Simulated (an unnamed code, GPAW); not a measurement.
## Optical response of a layer of IrSI (model structure)

A sheet has no bulk dielectric constant, so the results for IrSI (model structure) are given per area. The structure is a model built here, which may or may not match a known phase. The cell is first relaxed with the unnamed code.

Method: DFT, RPBE, plane-wave PAW (GPAW data sets), scalar-relativistic, RPA, optical limit, in GPAW 26.7.0.

Report form: the programs' logs are mostly left out.

## Step 1: Set-up

The cell holds 3 atoms: 1 Ir, 1 I and 1 S. Cell: a = 3.680 Å, b = 3.680 Å, c = 29.319 Å, α = 90.0°, β = 90.0°, γ = 120.0°. All Co replaced by Ir in a single layer of CoSI. Vacuum lies along c. The height across the vacuum is the one that the program set for its solve, not the one typed.

## Step 2: Relaxation

Spectra hang on bond lengths, so the cell is first brought to its minimum.

This step: DFT, RPBE, plane-wave PAW, default files, scalar-relativistic, relaxation (unnamed code).

File input.yaml:

```yaml
crystal:
  lattice:
    - [3.67985671, 0.0, 0.0]
    - [-1.841804, 3.18576576, 0.0]
    - [0.0, 0.0, 18.66226539]
  atoms:
    - { symbol: Ir, position: [0.0, 0.0, 0.51584823] }
    - { symbol: I, position: [0.33589816, 0.66410184, 0.42607001] }
    - { symbol: S, position: [0.66656581, 0.33343419, 0.57392999] }
  periodic: [true, true, false]
kpoints:
  mp_grid: { grid: [7, 7, 1] }
scf:
  occupations: { method: fermi_dirac, width: 0.05 }
hamiltonian:
  xc: rpbe
output:
  forces: true
  stress: true
relax:
  f_tol: 0.02
  max_steps: 50
  cell: {}
```

Run with:

```sh
dft run input.yaml --threads 1 --pin off --max-ram 4096MiB --backend cpu --events-out ev --progress --plain --runs-dir out
```

Wall time 70 s (1 thread of Arm Neoverse V2, shared host); peak memory 0.51 GiB.

With the open boundary the program solves in a cell lengthened to 29.3 Å along the normal; volumes below are of that cell.

The steps of the relaxation:

| step | energy less that of the first step (eV) | largest force component (eV/Å) | volume (Å³) |
| --- | --- | --- | --- |
| 1 | 0.0000 | 0.8827 | 343.71 |
| 2 | -0.0069 | 0.9329 | 343.35 |
| 3 | -0.0521 | 0.0390 | 345.27 |
| 4 | -0.0526 | 0.0263 | 344.21 |
| 5 | -0.0527 | 0.0211 | 343.95 |
| 6 | -0.0528 | 0.0007 | 343.28 |
| 7* | -0.0527 | 0.0008 | 343.28 |

Relaxation steps marked * repeat the geometry before them on a plane-wave basis chosen anew for their cell, so energy and pressure can jump there.

The run keeps the 2 symmetry operations that it works with, so distortions that break them were not tested.

```csv
cell as run,before,after,change
a (Å),3.680,3.677,-0.1 %
b (Å),3.680,3.677,-0.1 %
γ (°),120.03,120.00,-0.0 %
```

The atoms that moved most (Å, along periodic axes as changes of fractional coordinates times the final cell, across vacuum about the mean position):

```
atom      dx      dy      dz  length
  I2  -0.010   0.006  -0.089   0.089
  S3   0.005  -0.003   0.068   0.068
 Ir1   0.005  -0.003   0.021   0.022
```

Final coordinates:

```xyz
3
Lattice="3.6769 0.0011 0.0000 -1.8394 3.1838 0.0000 0.0000 0.0000 29.3188" Properties=species:S:1:pos:R:3
Ir    0.0045   -0.0026    9.6481
I     0.0038    2.1203    7.8627
S     1.8427    1.0593   10.7783
```

The relaxation ends with a largest force component of 8.3e-4 eV/Å.

## Step 3: Ground state

First the ground state: is it a metal or has it a gap?

This step: DFT, RPBE, plane-wave PAW (GPAW data sets), scalar-relativistic, ground state (GPAW 26.7.0).

The cell differs from the one that the last finished run ended in (c 29.319 → 18.662 Å).

File gs.py:

```python
from ase import Atoms
from ase.dft.bandgap import bandgap
from gpaw import GPAW, PW, FermiDirac

atoms = Atoms(['Ir', 'I', 'S'],
              cell=[[3.67694714, 0.00105400, 0.00000000],
                    [-1.83943525, 3.18377438, 0.00000000],
                    [0.00000000, 0.00000000, 18.66226539]],
              scaled_positions=[[0.00082451, 0.99917549, 0.51755302],
                                [0.33414068, 0.66585932, 0.42188470],
                                [0.66749878, 0.33250122, 0.57811530]],
              pbc=[True, True, False])
atoms.calc = GPAW(mode=PW(500), xc='RPBE', kpts={'size': (7, 7, 1), 'gamma': True},
                  occupations=FermiDirac(0.05), maxiter=150, txt='gs.txt')
print('energy (eV)', atoms.get_potential_energy())
print('Fermi level (eV)', atoms.calc.get_fermi_level())
print('valence electrons', atoms.calc.get_number_of_electrons())
print('gap (eV)', bandgap(atoms.calc, output=None)[0])
print('direct gap (eV)', bandgap(atoms.calc, direct=True, output=None)[0])
atoms.calc.write('gs.gpw')
```

Run with:

```sh
OMP_NUM_THREADS=1 python gs.py
```

This step gave:

* energy: -13.93 eV
* Fermi energy: -0.6318 eV
* gap on the k-mesh: 0.7686 eV
* direct gap on the mesh: 1.326 eV
* electrons: 28

There is a gap, 0.77 eV on this mesh (points off the mesh can give less), so no carriers' term is needed.

## Step 4: Bands for the response

At the fixed density, many empty bands are solved on the mesh of the response, since the spectrum sums over them.

This step: DFT, RPBE, plane-wave PAW (GPAW data sets), scalar-relativistic, bands at fixed density (GPAW 26.7.0).

File nscf.py:

```python
from ase.dft.bandgap import bandgap
from gpaw import GPAW, FermiDirac

calc = GPAW('gs.gpw').fixed_density(kpts={'size': (18, 18, 1), 'gamma': True}, nbands=39, convergence={'bands': 33},
                                    occupations=FermiDirac(0.001), txt='nscf.txt')
print('gap (eV)', bandgap(calc, output=None)[0])
print('direct gap (eV)', bandgap(calc, direct=True, output=None)[0])
calc.write('full.gpw', mode='all')
```

Run with:

```sh
OMP_NUM_THREADS=1 python nscf.py
```

This step gave:

| Item | Value |
| --- | --- |
| gap on the k-mesh | 0.6491 eV |
| direct gap on the mesh | 1.261 eV |

## Step 5: Dielectric function, RPA

Transitions between filled and empty bands, summed over the zone, give the optical response, so mesh, band count and broadening shape it.

The induced potential is part of this response.

This step: DFT, RPBE, plane-wave PAW (GPAW data sets), scalar-relativistic, RPA, optical limit (GPAW 26.7.0).

File df.py:

```python
from gpaw.response.df import DielectricFunction

df = DielectricFunction('full.gpw', frequencies={'type': 'nonlinear', 'domega0': 0.03, 'omega2': 8},
                        ecut=50,
                        eta=0.1,
                        nbands=33,
                        truncation='2D',
                        txt='df.txt')
for direction in ['x', 'y', 'z']:
    df.get_polarizability(xc='RPA', direction=direction, filename=f'df_{direction}.csv')
```

Run with:

```sh
OMP_NUM_THREADS=1 python df.py
```

Read-outs, printed or worked out from the files:

```
static polarisability along x : 6.843 Å
```

The absorbance of the free sheet, E ∥ x or y has structure finer than the step of the table below, so its rows give means over 0.5 eV, whole bins alone (the curve runs from 0 to 9.82 eV). Peaks (eV: height): 1.56: 9.30, 2.28: 10.5, 2.78: 11.3, 4.56: 11.8, 5.42: 11.0, 6.44: 12.4, 7.21: 11.6.

Sum at mesh points, not converged in k; values under the direct gap are tails of Lorentzian lines. Absorbance of the free sheet, E ∥ x or y against photon energy; means over each step:

photon energy (eV), absorbance of the free sheet, E ∥ x or y (%) and a bar:
```
      0.5        0.1 
      1.0        0.6 #
      1.5        6.5 #################
      2.0        9.1 #######################
      2.5        9.4 ########################
      3.0        8.2 #####################
      3.5        4.6 ############
      4.0        7.4 ###################
      4.5       10.8 ############################
      5.0        9.1 ########################
      5.5       10.4 ###########################
      6.0        9.1 ########################
      6.5       11.6 ##############################
      7.0       10.0 ##########################
      7.5        8.8 #######################
      8.0        7.8 ####################
      8.5        8.3 #####################
      9.0        8.9 #######################
      9.5        9.3 ########################
```

The Im polarisability per area has structure finer than the step of the table below, so its rows give means over 0.5 eV, whole bins alone (the curve runs from 0 to 9.82 eV). Peaks (eV: height): E ∥ x or y 1.56: 10.4, 2.10: 8.60, 2.78: 7.20, 4.16: 4.68; E ∥ z 1.88: 0.0885, 7.27: 0.105, 8.58: 0.117, 9.22: 0.121.

Sum at mesh points, not converged in k; values under the direct gap are tails of Lorentzian lines. Table of Im polarisability per area by photon energy; means over each step:

```
photon energy (eV)  E ∥ x or y (Å)  E ∥ z (Å)
               0.5           0.177    0.00167
               1.0           0.903    0.00991
               1.5            7.21     0.0614
               2.0            7.88     0.0700
               2.5            6.58     0.0315
               3.0            4.77     0.0211
               3.5            2.21     0.0195
               4.0            3.16     0.0128
               4.5            4.24     0.0223
               5.0            3.17     0.0562
               5.5            3.33     0.0656
               6.0            2.64     0.0743
               6.5            3.20     0.0814
               7.0            2.51     0.0913
               7.5            2.04     0.0911
               8.0            1.67     0.0663
               8.5            1.67     0.0996
               9.0            1.70      0.110
               9.5            1.69      0.107
```

## Step 6: Results

- static polarisability along x: 6.84 Å

What this shows: At this level (RPBE, RPA) the IrSI sheet has a static in-plane polarisability of 6.84 Å and absorbs 10.4 % of green light at normal incidence. On the mesh the gap is 0.65 eV and the least direct gap 1.26 eV, so on this mesh the band edges lie at different points. Excitons and phonon-assisted transitions are missing; RPBE gaps are as a rule too small, which pulls the onset down and the polarisability up. Spin-orbit coupling is left out although heavy atoms are present. The curves end at 10 eV, about where the summed bands run out. GPAW gives the polarisability directly, with the Coulomb interaction cut off across the sheet. In this version of GPAW the matrix elements of the optical limit are incomplete, which can lower ε − 1 by up to a tenth where first-row anions or d states rule, and shift it by more in d metals. The sum runs over mesh points 0.11 Å⁻¹ apart with no interpolation, so peaks are partly noise of the mesh; over so small a direct gap single mesh points weigh heavily, so ε∞, n and their changes from run to run can be far off. Besides steps told in other documents, this task had 2 runs with a known fault of program or setting; those not told in a step above aren't shown.

[Machine, clock and banner lines and Python warnings are left out of the logs.]

[Logs are printed without paths, hosts, clocks, repeated set-up lines and the standing remarks that a program may print on its own settings, such as how far it seeks lower states.]

[Hosts, paths, dates, database ids (printed as entryN), source tags and the programs' standing remarks are cut or masked in the printed files.]
